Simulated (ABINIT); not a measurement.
LiF (Griceite), treated twice.

The structure is cubic, space group Fm-3m (No. 225). Conventional cell: a = 4.028 Å, b = 4.028 Å, c = 4.028 Å, α = 90.00°, β = 90.00°, γ = 90.00°. Nearest to Li lie 6 F at 2.01 Å. Nearest to F lie 6 Li at 2.01 Å. Farther neighbours and most contacts between anions are not listed.

```
Li F
1.0
     0.00000    2.01400    2.01400
     2.01400    0.00000    2.01400
     2.01400    2.01400    0.00000
Li F
1 1
Cartesian
  0.0000 0.0000 0.0000
  2.0140 2.0140 2.0140
```

The cell and positions come from the Crystallography Open Database and are kept as given unless a step says otherwise.

The first (ABINIT, G0W0 on PBE, norm-conserving files, 6×6×6 mesh, 126 bands, screening to 261.2 eV, Godby-Needs plasmon pole) moved the gap on the mesh from 9.11 eV to 13.42 eV.

Q: What gap does the second give (ABINIT, evGW on PBE, norm-conserving files, 6×6×6 mesh, 126 bands, screening to 261.2 eV, Godby-Needs plasmon pole, carried to self-consistency)?

15.19 eV, that is +1.77 eV from the first. Updating W too weakens the screening and widens the gap further.

In the updated screening the q = 0 part is built from Kohn-Sham bands under a rigid shift, the other q from the quasiparticle levels.

Wall times in the study that this comes from, which may hold more runs than are used here (ABINIT, PBE, LiF, 2 atoms, cutoff 36 Ha), all on 4 MPI ranks of Intel Xeon Platinum 8488C (Sapphire Rapids), shared host:

| run | k-mesh | bands | screening cutoff | frequencies | runs | wall time |
| --- | --- | --- | --- | --- | --- | --- |
| SCF | 8×8×8 | – | – | – | 1 | 3.8 s |
| states at fixed density | 6×6×6 | 134 | – | – | 1 | 5.8 s |
| screening | 6×6×6 | 126 | 9.6 Ha | plasmon pole | 1 | 66 s |
| G0W0 self-energy | 6×6×6 | 126 | 9.6 Ha | plasmon pole | 1 | 6.8 s |
| screening, one cycle | 6×6×6 | 126 | 9.6 Ha | plasmon pole | 8 | 3.8 to 87 s each |
| evGW self-energy, one cycle | 6×6×6 | 126 | 9.6 Ha | plasmon pole | 4 | 10 to 11 min each |

Each time is that of one step. Some steps read the files of earlier runs, which need not all be listed here.

[Paths, hosts, dates, memory and timing lines, banners, echoed tables and standing remarks are left out of the program output.]

[Logs are printed without paths, hosts, clocks, repeated set-up lines and the standing remarks that a program may print on its own settings, such as how far it seeks lower states.]

[Runs of the session that timed out or met a known fault of the program may be left out.]

[Hosts, paths, dates, database ids (printed as entryN), source tags and the programs' standing remarks are cut or masked in the printed files.]

[G0W0 gaps are taken among the corrected bands and points alone; a level outside them can change the order at an edge.]

[Where the unnamed code stands beside ABINIT at settings called matched, ABINIT's density can come from a denser mesh and the files from another edition; pairs whose starting gaps differed by over 0.03 eV were left out, so agreement reads better than it is.]
